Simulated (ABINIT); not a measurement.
Two runs on AlAs (F-43m).

```cif
data_structure
_symmetry_space_group_name_H-M 'P 1'
_symmetry_Int_Tables_number 1
_cell_length_a 4.0028
_cell_length_b 4.0028
_cell_length_c 4.0028
_cell_angle_alpha 60.000
_cell_angle_beta 60.000
_cell_angle_gamma 60.000
_cell_volume 45.35
loop_
_atom_site_label
_atom_site_type_symbol
_atom_site_fract_x
_atom_site_fract_y
_atom_site_fract_z
_atom_site_occupancy
Al1 Al 0.00000 0.00000 0.00000 1
As2 As 0.25000 0.25000 0.25000 1
```

The cell and positions come from the Crystallography Open Database and are kept as given unless a step says otherwise.

The first (ABINIT, G0W0 on PBE, norm-conserving files, 4×4×4 mesh, 349 bands, screening to 359.2 eV, Godby-Needs plasmon pole) moved the gap on the mesh from 1.44 eV to 2.04 eV.

Question: What gap does the second give (ABINIT, evGW0 on PBE, norm-conserving files, 4×4×4 mesh, 349 bands, screening to 359.2 eV, Godby-Needs plasmon pole, carried to self-consistency)?

2.14 eV, that is +0.10 eV from the first. Updating the levels in G widens the gap a little.

The 4×4×4 mesh is coarse for this cell, which bears on the long-range parts of exchange and screening.

The many-body steps are scalar-relativistic: spin-orbit coupling is not in them.

Wall times in the study that this comes from, which may hold more runs than are used here (ABINIT, PBE, AlAs, 2 atoms, cutoff 44 Ha), all on 8 MPI ranks of Arm Neoverse V1, shared host:

| run | k-mesh | bands | screening cutoff | frequencies | runs | wall time |
| --- | --- | --- | --- | --- | --- | --- |
| SCF | 6×6×6 | – | – | – | 1 | 8.9 s |
| states at fixed density | 4×4×4 | 357 | – | – | 1 | 65 s |
| screening | 4×4×4 | 349 | 13.2 Ha | plasmon pole | 1 | 4.3 min |
| G0W0 self-energy | 4×4×4 | 349 | 13.2 Ha | plasmon pole | 1 | 3.1 min |
| evGW0 self-energy, one cycle | 4×4×4 | 349 | 13.2 Ha | plasmon pole | 3 | 19 min each |

Each time is that of one step. Some steps read the files of earlier runs, which need not all be listed here.

[Paths, hosts, dates, memory and timing lines, banners, echoed tables and standing remarks are left out of the program output.]

[Logs are printed without paths, hosts, clocks, repeated set-up lines and the standing remarks that a program may print on its own settings, such as how far it seeks lower states.]

[Runs of the session that timed out or met a known fault of the program may be left out.]

[Hosts, paths, dates, database ids (printed as entryN), source tags and the programs' standing remarks are cut or masked in the printed files.]

[G0W0 gaps are taken among the corrected bands and points alone; a level outside them can change the order at an edge.]

[Where the unnamed code stands beside ABINIT at settings called matched, ABINIT's density can come from a denser mesh and the files from another edition; pairs whose starting gaps differed by over 0.03 eV were left out, so agreement reads better than it is.]
